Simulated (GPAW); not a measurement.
# Magnetic state of Fe3Ge from several starts

A self-consistent run ends on one state, which hangs on the start. Several orders of Fe3Ge are started in GPAW and their energies compared.

Calculated with GPAW 26.7.0; PBE; plane waves with GPAW's PAW setups, scalar-relativistic.

**1. The starting structure**

Symmetry: Pm-3m, No. 221, cubic system. Conventional cell: a = 3.661 Å, b = 3.661 Å, c = 3.661 Å, α = 90.00°, β = 90.00°, γ = 90.00°. Fe has 4 Ge at 2.59 Å and 8 Fe at 2.59 Å nearest. Nearest to Ge lie 12 Fe at 2.59 Å. Farther neighbours are not listed.

Coordinates:

```cif
data_structure
_symmetry_space_group_name_H-M 'Pm-3m'
_symmetry_Int_Tables_number 221
_cell_length_a 3.6605
_cell_length_b 3.6605
_cell_length_c 3.6605
_cell_angle_alpha 90.000
_cell_angle_beta 90.000
_cell_angle_gamma 90.000
_cell_volume 49.05
loop_
_atom_site_label
_atom_site_type_symbol
_atom_site_symmetry_multiplicity
_atom_site_Wyckoff_symbol
_atom_site_fract_x
_atom_site_fract_y
_atom_site_fract_z
_atom_site_occupancy
Fe1 Fe 3 c 0.00000 0.50000 0.50000 1
Ge1 Ge 1 a 0.00000 0.00000 0.00000 1
```

The cell comes from a database of computed structures and need not be the stable phase.

**2. Run 1 (ferro +++)**

Parallel moments need no larger cell; this start tests for a ferromagnetic state only.

order1.py

```python
import json
import numpy as np
from ase import Atoms
from ase.parallel import paropen, parprint
from gpaw import GPAW

atoms = Atoms(['Fe', 'Fe', 'Fe', 'Ge'],
    cell=[[3.66050052, 0.0, 0.0],
         [0.0, 3.66050052, 0.0],
         [0.0, 0.0, 3.66050052]],
    scaled_positions=[[0.0, 0.5, 0.5],
         [0.5, 0.5, 0.0],
         [0.5, 0.0, 0.5],
         [0.0, 0.0, 0.0]],
    pbc=True,
    magmoms=[2.8, 2.8, 2.8, 0.0])
atoms.calc = GPAW(mode={'name': 'pw', 'ecut': 550},
    xc='PBE',
    kpts={'size': (8, 8, 8), 'gamma': True},
    occupations={'name': 'fermi-dirac', 'width': 0.05},
    convergence={'density': 1e-05, 'energy': 1e-05},
    maxiter=200,
    symmetry={'tolerance': 1e-4},
    txt='order1.txt')
e = atoms.get_potential_energy(force_consistent=True)
res = {'free_energy': e, 'energy_sigma0': atoms.get_potential_energy(), 'fermi_energy': atoms.calc.get_fermi_level()}
res['moments'] = atoms.get_magnetic_moments().tolist()
res['total'] = atoms.get_magnetic_moment()
parprint('site moments (muB):', np.round(res['moments'], 3))
parprint(f"total moment: {res['total']:.3f} muB")
parprint(f'free energy: {e:.6f} eV')
atoms.calc.write('order1.gpw')
with paropen('results.json', 'w') as f:
    json.dump(res, f)
```

Launch:

```sh
$ OMP_NUM_THREADS=1 mpirun -n 4 gpaw python order1.py > order1.log
```

Log:

```text
site moments (muB): [ 2.203  2.203  2.203 -0.079]
total moment: 6.500 muB
free energy: -31.989789 eV

--- order1.txt ---
Input parameters:
  mode=PW(ecut=550),
  convergence={'density': 1e-05, 'energy': 1e-05},
  kpts=MonkhorstPack(size=(8, 8, 8), gamma=True),
  maxiter=200,
  occupations=Occupations(name='fermi-dirac', width=0.05),
  symmetry=Symmetry(tolerance=0.0001),
  xc=XC(name='PBE')

Diagonalizing LCAO Hamiltonian
Converting LCAO to pw mode
   .--------.
  /|        |
 * |        |
 |Fe        |
 | .-Fe-----.
 |/    Fe  /
 Ge-------*

Atoms  # Å, Bohr magnetons
|   | symbol |        x |        y |        z |    initial magnetic moments |
|---|--------|----------|----------|----------|-----------------------------|
| 0 |     Fe | 0.000000 | 1.830250 | 1.830250 | ( 0.0000,  0.0000,  2.8000) |
| 1 |     Fe | 1.830250 | 1.830250 | 0.000000 | ( 0.0000,  0.0000,  2.8000) |
| 2 |     Fe | 1.830250 | 0.000000 | 1.830250 | ( 0.0000,  0.0000,  2.8000) |
| 3 |     Ge | 0.000000 | 0.000000 | 0.000000 | ( 0.0000,  0.0000,  0.0000) |

Unit cell  # Å
| periodic |        x |        y |        z |  lengths |    angles |
|----------|----------|----------|----------|----------|-----------|
|      yes | 3.660501 | 0.000000 | 0.000000 | 3.660501 | 90.000000 |
|      yes | 0.000000 | 3.660501 | 0.000000 | 3.660501 | 90.000000 |
|      yes | 0.000000 | 0.000000 | 3.660501 | 3.660501 | 90.000000 |

Number of symmetries: 48

BZ-sampling:
  Number of BZ points: 512
  Number of IBZ points: 35

  Monkhorst-Pack size: [8, 8, 8]
  Monkhorst-Pack shift: [0.0625, 0.0625, 0.0625]

K-points  # in reciprocal-cell coordinates
|     |                                coordinates |     weight |
|-----|--------------------------------------------|------------|
|   0 | (  0.00000000,   0.00000000,   0.00000000) | 0.00195312 |
|   1 | (  0.12500000,   0.00000000,   0.00000000) | 0.01171875 |
|   2 | (  0.12500000,   0.12500000,   0.00000000) | 0.02343750 |
|   3 | (  0.12500000,   0.12500000,   0.12500000) | 0.01562500 |
|   4 | (  0.25000000,   0.00000000,   0.00000000) | 0.01171875 |
|   5 | (  0.25000000,   0.12500000,   0.00000000) | 0.04687500 |
|   6 | (  0.25000000,   0.12500000,   0.12500000) | 0.04687500 |
|   7 | (  0.25000000,   0.25000000,   0.00000000) | 0.02343750 |
|   8 | (  0.25000000,   0.25000000,   0.12500000) | 0.04687500 |
|   9 | (  0.25000000,   0.25000000,   0.25000000) | 0.01562500 |
| ... |                                            |            |
|  34 | (  0.50000000,   0.50000000,   0.50000000) | 0.00195312 |

Plane wave coefficients: 1472
Cutoff: 550.0 eV

Spin-components: 2 (collinear spins)
Bands:           26
Projectors:      23
Spin-degeneracy: 1
Datatype:        complex128

Parallelization:
  kpt:    4
  domain: 1
  band:   1

Density:
  Valence electrons: 28.0
  Components: 2
  Grid points: [20 20 20]
  Charge: 0.0  # |e|

Potential:
  Grid points: [20 20 20]

species:
  Fe:
    name:    Iron
    Z:       26.0
    valence: 8
    core:    18
    charge:  0.0  # [|e|]
    compensation charges:
      type: gauss
      rc: 0.33  # [Å]
      lmax: 2
    cutoffs:
      filter: 2.06  # [Å]
      core: 2.67  # [Å]
    projectors
    | kind |    occ | energy [eV] | rcut [Å] |
    |------|--------|-------------|----------|
    |   4s |  2.000 |      -5.291 |    1.164 |
    |   4p |  0.000 |      -1.326 |    1.058 |
    |   3d |  6.000 |      -7.505 |    1.058 |
    |    s |        |      21.920 |    1.164 |
    |    p |        |      25.885 |    1.058 |
    |    d |        |      19.706 |    1.058 |

    Using partial waves for Fe as LCAO basis

  Ge:
    name:    Germanium
    Z:       32.0
    valence: 4
    core:    28
    charge:  0.0  # [|e|]
    compensation charges:
      type: gauss
      rc: 0.32  # [Å]
      lmax: 2
    cutoffs:
      filter: 1.77  # [Å]
      core: 3.42  # [Å]
    projectors
    | kind |    occ | energy [eV] | rcut [Å] |
    |------|--------|-------------|----------|
    |   4s |  2.000 |     -11.726 |    1.005 |
    |   4p |  2.000 |      -3.896 |    1.005 |
    |    s |        |      15.485 |    1.005 |
    |    p |        |      23.315 |    1.005 |
    |    d |        |       0.000 |    1.005 |

    Using partial waves for Ge as LCAO basis

Reference energy: -160956.001652  # eV

eigensolver:
  PPCG
  Converge bands: occupied
  niter=2

density mixing:
  MSR1-Mixer
  Pratt-step length: 0.05
  Maximum mixing coefficient: 0.75
  Old densities: 10
  SVD Regularization: 0.005
  Good broyden scale: 1.0
  Trust region scale: 1.0
  Backstep threshold: 4.0
  History deletion threshold: 6.0
  Fourier metric: weight=20.0, sigma=0.015

occupation numbers:
  Fermi-Dirac:
    width: 0.0500  # eV

poisson solver:
  ecut: 4400.0  # eV

xc functional:
  name: PBE with 2 nearest neighbor stencil

convergence criteria:
- Maximum integral of absolute [dens]ity change: 1e-05 electrons / valence electron
- Maximum [total energy] change in last 3 cyles: 1e-05 eV / valence electron
- Maximum integral of absolute [eigenst]ate change: 4e-08 eV^2 / valence electron
maximum number of iterations: 200

SCF iterations
|iter     |      energy | eigst |  dens |  magmom |
|---------|-------------|-------|-------|---------|
|iter:   1|       0s |  -31.792410 | +0.42 |       |  +8.4159|
|iter:   2|       1s |  -31.780730 | -1.67 | -0.99 |  +8.3375|
|iter:   3|       1s |  -31.932132 | -1.70 | -1.02 |  +7.4076|
|iter:   4|       1s |  -31.948000 | -2.28 | -1.32 |  +7.0403|
|iter:   5|       2s |  -31.967861 | -3.32 | -1.70 |  +6.8224|
|iter:   6|       2s |  -31.978149 | -3.46 | -1.92 |  +6.5216|
|iter:   7|       3s |  -31.978505 | -4.74 | -2.54 |  +6.5003|
|iter:   8|       3s |  -31.978540 | -5.28 | -2.93 |  +6.4945|
|iter:   9|       3s |  -31.978544c| -6.35 | -3.43 |  +6.4987|
|iter:  10|       4s |  -31.978541c| -7.07 | -3.94 |  +6.4997|
|iter:  11|       4s |  -31.978540c| -7.86c| -4.84 |  +6.4998|
|iter:  12|       4s |  -31.978540c| -8.20c| -5.30c|  +6.4998|

Converged in 12 steps
Energy contributions relative to reference atoms: (reference = -160956.001652)

Energy contributions:
  Kinetic:          39.836366
  Coulomb:         -32.621364
  Zero:              0.177816
  External:          0.000000
  Xc:              -39.360109
  Entropy:          -0.022498
  Spinorbit:         0.000000
  ----------------------------
  Free energy:     -31.989789
  Extrapolated:    -31.978540

dipole moment: (-20.807838, -20.807838, -20.807838)  # |e|*Ang

Total magnetic moment: (0.000000, 0.000000, 6.499807)

Local magnetic moments
|        x |        y |         z |
|----------|----------|-----------|
| 0.000000 | 0.000000 |  2.203124 |  # Fe   0
| 0.000000 | 0.000000 |  2.203124 |  # Fe   1
| 0.000000 | 0.000000 |  2.203124 |  # Fe   2
| 0.000000 | 0.000000 | -0.079415 |  # Ge   3

Fermi level: 10.816
Eigenvalues  # (at kpt = [0.000, 0.000, 0.000])
| band index |      eig [eV] | occ [0-1] |      eig [eV] | occ [0-1] |
|------------|---------------|-----------|---------------|-----------|
|          0 |        -1.406 |     1.000 |        -1.397 |     1.000 |
|        ... |               |           |               |           |
|          7 |         8.621 |     1.000 |         9.543 |     1.000 |
|          8 |         8.621 |     1.000 |         9.543 |     1.000 |
|          9 |         8.621 |     1.000 |         9.543 |     1.000 |
|         10 |         9.330 |     1.000 |        11.050 |     0.009 |
|         11 |         9.330 |     1.000 |        11.050 |     0.009 |
|         12 |         9.554 |     1.000 |        11.050 |     0.009 |
|         13 |         9.554 |     1.000 |        12.192 |     0.000 |
|         14 |         9.554 |     1.000 |        12.192 |     0.000 |
|         15 |        10.070 |     1.000 |        12.239 |     0.000 |
|         16 |        10.447 |     0.999 |        12.516 |     0.000 |
|         17 |        10.447 |     0.999 |        12.516 |     0.000 |
|         18 |        10.447 |     0.999 |        12.516 |     0.000 |
|         19 |        13.765 |     0.000 |        14.943 |     0.000 |
|         20 |        17.330 |     0.000 |        18.442 |     0.000 |
|         21 |        17.330 |     0.000 |        18.442 |     0.000 |
|        ... |               |           |               |           |
|         25 |        23.392 |     0.000 |        23.900 |     0.000 |

No gap
No difference between direct/indirect transitions
```

The job ended after 7.4 s (4 MPI ranks of AMD EPYC 9R45, shared host; peak memory 0.73 GiB).

Spin moment in the augmentation sphere by atom:

| atom | spin moment in the augmentation sphere (μB) |
| --- | --- |
| Fe1 | 2.20 |
| Fe2 | 2.20 |
| Fe3 | 2.20 |
| Ge4 | -0.08 |

Numbers from this step:

| Quantity | Value |
| --- | --- |
| magnetization | 6.500 μB |
| final state | ferromagnetic |

After 12 cycles the largest moment stands at 2.20 μB.

**3. Run 2 (antiferro q=(0,1/2,1/2) +-+-+-)**

An opposed order shows whether the pairs that it reverses prefer unlike signs.

This order needs a doubled cell of 8 atoms. Its mesh is chosen so that both cells sample the same points.

order2.py

```python
import json
import numpy as np
from ase import Atoms
from ase.parallel import paropen, parprint
from gpaw import GPAW

atoms = Atoms(['Fe', 'Fe', 'Fe', 'Fe', 'Fe', 'Fe', 'Ge', 'Ge'],
    cell=[[3.66050052, 0.0, 0.0],
         [0.0, 7.32100104, 0.0],
         [0.0, 3.66050052, 3.66050052]],
    scaled_positions=[[0.0, 0.0, 0.5],
         [0.0, 0.5, 0.5],
         [0.5, 0.25, 0.0],
         [0.5, 0.75, 0.0],
         [0.5, 0.75, 0.5],
         [0.5, 0.25, 0.5],
         [0.0, 0.0, 0.0],
         [0.0, 0.5, 0.0]],
    pbc=True,
    magmoms=[2.8, -2.8, 2.8, -2.8, 2.8, -2.8, 0.0, 0.0])
atoms.calc = GPAW(mode={'name': 'pw', 'ecut': 550},
    xc='PBE',
    kpts={'size': (8, 4, 8), 'gamma': True},
    occupations={'name': 'fermi-dirac', 'width': 0.05},
    convergence={'density': 1e-05, 'energy': 1e-05},
    maxiter=200,
    symmetry={'tolerance': 1e-4},
    txt='order2.txt')
e = atoms.get_potential_energy(force_consistent=True)
res = {'free_energy': e, 'energy_sigma0': atoms.get_potential_energy(), 'fermi_energy': atoms.calc.get_fermi_level()}
res['moments'] = atoms.get_magnetic_moments().tolist()
res['total'] = atoms.get_magnetic_moment()
parprint('site moments (muB):', np.round(res['moments'], 3))
parprint(f"total moment: {res['total']:.3f} muB")
parprint(f'free energy: {e:.6f} eV')
atoms.calc.write('order2.gpw')
with paropen('results.json', 'w') as f:
    json.dump(res, f)
```

Launch:

```sh
$ OMP_NUM_THREADS=1 mpirun -n 4 gpaw python order2.py > order2.log
```

Log:

```text
site moments (muB): [ 2.116 -2.116  2.021 -2.021  2.021 -2.021 -0.003  0.003]
total moment: 0.000 muB
free energy: -63.115871 eV

--- order2.txt ---
Input parameters:
  mode=PW(ecut=550),
  convergence={'density': 1e-05, 'energy': 1e-05},
  kpts=MonkhorstPack(size=(8, 4, 8), gamma=True),
  maxiter=200,
  occupations=Occupations(name='fermi-dirac', width=0.05),
  symmetry=Symmetry(tolerance=0.0001),
  xc=XC(name='PBE')

Diagonalizing LCAO Hamiltonian
Converting LCAO to pw mode

                Fe
          Fe
              Fe
        Fe     Fe
         Ge
             Fe
       Ge

Atoms  # Å, Bohr magnetons
|   | symbol |        x |        y |        z |    initial magnetic moments |
|---|--------|----------|----------|----------|-----------------------------|
| 0 |     Fe | 0.000000 | 1.830250 | 1.830250 | ( 0.0000,  0.0000,  2.8000) |
| 1 |     Fe | 0.000000 | 5.490751 | 1.830250 | ( 0.0000,  0.0000, -2.8000) |
| 2 |     Fe | 1.830250 | 1.830250 | 0.000000 | ( 0.0000,  0.0000,  2.8000) |
| 3 |     Fe | 1.830250 | 5.490751 | 0.000000 | ( 0.0000,  0.0000, -2.8000) |
| 4 |     Fe | 1.830250 | 7.321001 | 1.830250 | ( 0.0000,  0.0000,  2.8000) |
| 5 |     Fe | 1.830250 | 3.660501 | 1.830250 | ( 0.0000,  0.0000, -2.8000) |
| 6 |     Ge | 0.000000 | 0.000000 | 0.000000 | ( 0.0000,  0.0000,  0.0000) |
| 7 |     Ge | 0.000000 | 3.660501 | 0.000000 | ( 0.0000,  0.0000,  0.0000) |

Unit cell  # Å
| periodic |        x |        y |        z |  lengths |    angles |
|----------|----------|----------|----------|----------|-----------|
|      yes | 3.660501 | 0.000000 | 0.000000 | 3.660501 | 45.000000 |
|      yes | 0.000000 | 7.321001 | 0.000000 | 7.321001 | 90.000000 |
|      yes | 0.000000 | 3.660501 | 3.660501 | 5.176729 | 90.000000 |

Number of symmetries: 2

BZ-sampling:
  Number of BZ points: 256
  Number of IBZ points: 90

  Monkhorst-Pack size: [8, 4, 8]
  Monkhorst-Pack shift: [0.0625, 0.125, 0.0625]

Plane wave coefficients: 2912
Cutoff: 550.0 eV

Spin-components: 2 (collinear spins)
Bands:           38
Projectors:      46
Spin-degeneracy: 1
Datatype:        complex128

Parallelization:
  kpt:    4
  domain: 1
  band:   1

Density:
  Valence electrons: 56.0
  Components: 2
  Grid points: [20 40 28]
  Charge: 0.0  # |e|

Potential:
  Grid points: [20 40 28]

[... setups left out ...]
Reference energy: -321912.003305  # eV

eigensolver:
  PPCG
  Converge bands: occupied
  niter=2

density mixing:
  MSR1-Mixer
  Pratt-step length: 0.05
  Maximum mixing coefficient: 0.75
  Old densities: 10
  SVD Regularization: 0.005
  Good broyden scale: 1.0
  Trust region scale: 1.0
  Backstep threshold: 4.0
  History deletion threshold: 6.0
  Fourier metric: weight=20.0, sigma=0.015

occupation numbers:
  Fermi-Dirac:
    width: 0.0500  # eV

poisson solver:
  ecut: 4400.0  # eV

xc functional:
  name: PBE with 2 nearest neighbor stencil

convergence criteria:
- Maximum integral of absolute [dens]ity change: 1e-05 electrons / valence electron
- Maximum [total energy] change in last 3 cyles: 1e-05 eV / valence electron
- Maximum integral of absolute [eigenst]ate change: 4e-08 eV^2 / valence electron
maximum number of iterations: 200

SCF iterations
|iter     |      energy | eigst |  dens |  magmom |
|---------|-------------|-------|-------|---------|
|iter:   1|       0s |  -62.737927 | +0.48 |       |  +0.0000|
|iter:   2|       3s |  -62.778285 | -1.19 | -1.05 |  +0.0000|
|iter:   3|       7s |  -65.600390 | -0.59 | -1.07 |  -0.0000|
|iter:   4|      10s |  -70.353494 | +0.16 | -0.71 |  +0.0000|
|iter:   5|      13s |  -63.002137 | -0.33 | -0.56 |  +0.0000|
|iter:   6|      16s |  -63.010083 | -1.64 | -1.62 |  +0.0000|
|iter:   7|      19s |  -63.054829 | -2.56 | -1.76 |  +0.0000|
|iter:   8|      23s |  -63.106618 | -2.45 | -1.89 |  +0.0000|
|iter:   9|      26s |  -63.077309 | -2.61 | -1.71 |  -0.0000|
|iter:  10|      29s |  -63.077515 | -3.67 | -2.19 |  +0.0000|
|iter:  11|      33s |  -63.078203 | -3.89 | -2.45 |  -0.0000|
|iter:  12|      36s |  -63.078766 | -4.05 | -2.59 |  +0.0000|
|iter:  13|      39s |  -63.078800 | -4.92 | -3.06 |  -0.0000|
|iter:  14|      43s |  -63.079141c| -4.76 | -3.32 |  +0.0004|
|iter:  15|      46s |  -63.078845c| -4.82 | -2.69 |  -0.0000|
|iter:  16|      49s |  -63.078864c| -5.67 | -3.49 |  -0.0000|
|iter:  17|      53s |  -63.078846c| -5.39 | -3.23 |  +0.0001|
|iter:  18|      56s |  -63.078872c| -5.58 | -3.21 |  +0.0003|
|iter:  19|      59s |  -63.078851c| -5.90 | -3.38 |  +0.0000|
|iter:  20|      62s |  -63.078849c| -5.81 | -3.82 |  +0.0002|
|iter:  21|      66s |  -63.078851c| -6.03 | -3.39 |  +0.0000|
|iter:  22|      69s |  -63.078859c| -6.95 | -4.19 |  +0.0000|
|iter:  23|      72s |  -63.078858c| -7.38 | -4.07 |  +0.0000|
|iter:  24|      76s |  -63.078859c| -7.51c| -4.34 |  +0.0000|
|iter:  25|      79s |  -63.078860c| -7.83c| -4.24 |  +0.0000|
|iter:  26|      81s |  -63.078860c| -8.43c| -4.90 |  +0.0000|
|iter:  27|      82s |  -63.078860c| -8.46c| -5.20c|  +0.0000|

Converged in 27 steps
Energy contributions relative to reference atoms: (reference = -321912.003305)

Energy contributions:
  Kinetic:          71.998356
  Coulomb:         -59.110240
  Zero:              0.371670
  External:          0.000000
  Xc:              -76.301636
  Entropy:          -0.074021
  Spinorbit:         0.000000
  ----------------------------
  Free energy:     -63.115871
  Extrapolated:    -63.078860

dipole moment: (-41.646749, -83.245234, -41.598604)  # |e|*Ang

Total magnetic moment: (0.000000, 0.000000, 0.000001)

Local magnetic moments
|        x |        y |         z |
|----------|----------|-----------|
| 0.000000 | 0.000000 |  2.116076 |  # Fe   0
| 0.000000 | 0.000000 | -2.116081 |  # Fe   1
| 0.000000 | 0.000000 |  2.020974 |  # Fe   2
| 0.000000 | 0.000000 | -2.020974 |  # Fe   3
| 0.000000 | 0.000000 |  2.020965 |  # Fe   4
| 0.000000 | 0.000000 | -2.020962 |  # Fe   5
| 0.000000 | 0.000000 | -0.002581 |  # Ge   6
| 0.000000 | 0.000000 |  0.002582 |  # Ge   7

Fermi level: 10.572
Eigenvalues  # (at kpt = [0.000, 0.000, 0.000])
| band index |      eig [eV] | occ [0-1] |      eig [eV] | occ [0-1] |
|------------|---------------|-----------|---------------|-----------|
|          0 |        -1.373 |     1.000 |        -1.373 |     1.000 |
|        ... |               |           |               |           |
|         20 |         9.299 |     1.000 |         9.299 |     1.000 |
|         21 |         9.476 |     1.000 |         9.476 |     1.000 |
|         22 |         9.567 |     1.000 |         9.567 |     1.000 |
|         23 |         9.570 |     1.000 |         9.570 |     1.000 |
|         24 |         9.583 |     1.000 |         9.583 |     1.000 |
|         25 |         9.821 |     1.000 |         9.821 |     1.000 |
|         26 |         9.959 |     1.000 |         9.959 |     1.000 |
|         27 |        10.167 |     1.000 |        10.167 |     1.000 |
|         28 |        10.790 |     0.012 |        10.790 |     0.012 |
|         29 |        10.991 |     0.000 |        10.991 |     0.000 |
|         30 |        11.107 |     0.000 |        11.107 |     0.000 |
|         31 |        11.224 |     0.000 |        11.224 |     0.000 |
|         32 |        11.486 |     0.000 |        11.486 |     0.000 |
|         33 |        11.558 |     0.000 |        11.558 |     0.000 |
|         34 |        11.567 |     0.000 |        11.567 |     0.000 |
|         35 |        11.761 |     0.000 |        11.761 |     0.000 |
|        ... |               |           |               |           |
|         37 |        12.533 |     0.000 |        12.533 |     0.000 |

No gap
No difference between direct/indirect transitions
```

Run time: 93 s. Hardware: 4 MPI ranks; peak memory 1.3 GiB; 6.2 min of CPU time.

Spin moment in the augmentation sphere by atom:

| atom | spin moment in the augmentation sphere (μB) |
| --- | --- |
| Fe1 | 2.12 |
| Fe2 | -2.12 |
| Fe3 | 2.02 |
| Fe4 | -2.02 |
| Fe5 | 2.02 |
| Fe6 | -2.02 |
| Ge7 | 0.00 |
| Ge8 | 0.00 |

Read from the output:

```
magnetization : 0 μB
final state   : antiferromagnetic
```

It lies 144 meV a seeded atom over the first start, and its largest moment is 2.12 μB against 2.20 μB.

(Continued in part 2 of 2.)

[Logs and program files are shortened in this print: banners, set-up blocks, solver, clock and traceback lines can be left out without a mark of their own.]

[Logs are printed without paths, hosts, clocks, repeated set-up lines and the standing remarks that a program may print on its own settings, such as how far it seeks lower states.]

[Hosts, paths, dates, database ids (printed as entryN), source tags and the programs' standing remarks are cut or masked in the printed files.]

[Where a cell is said to come from a database of computed structures, the database is the Materials Project.]
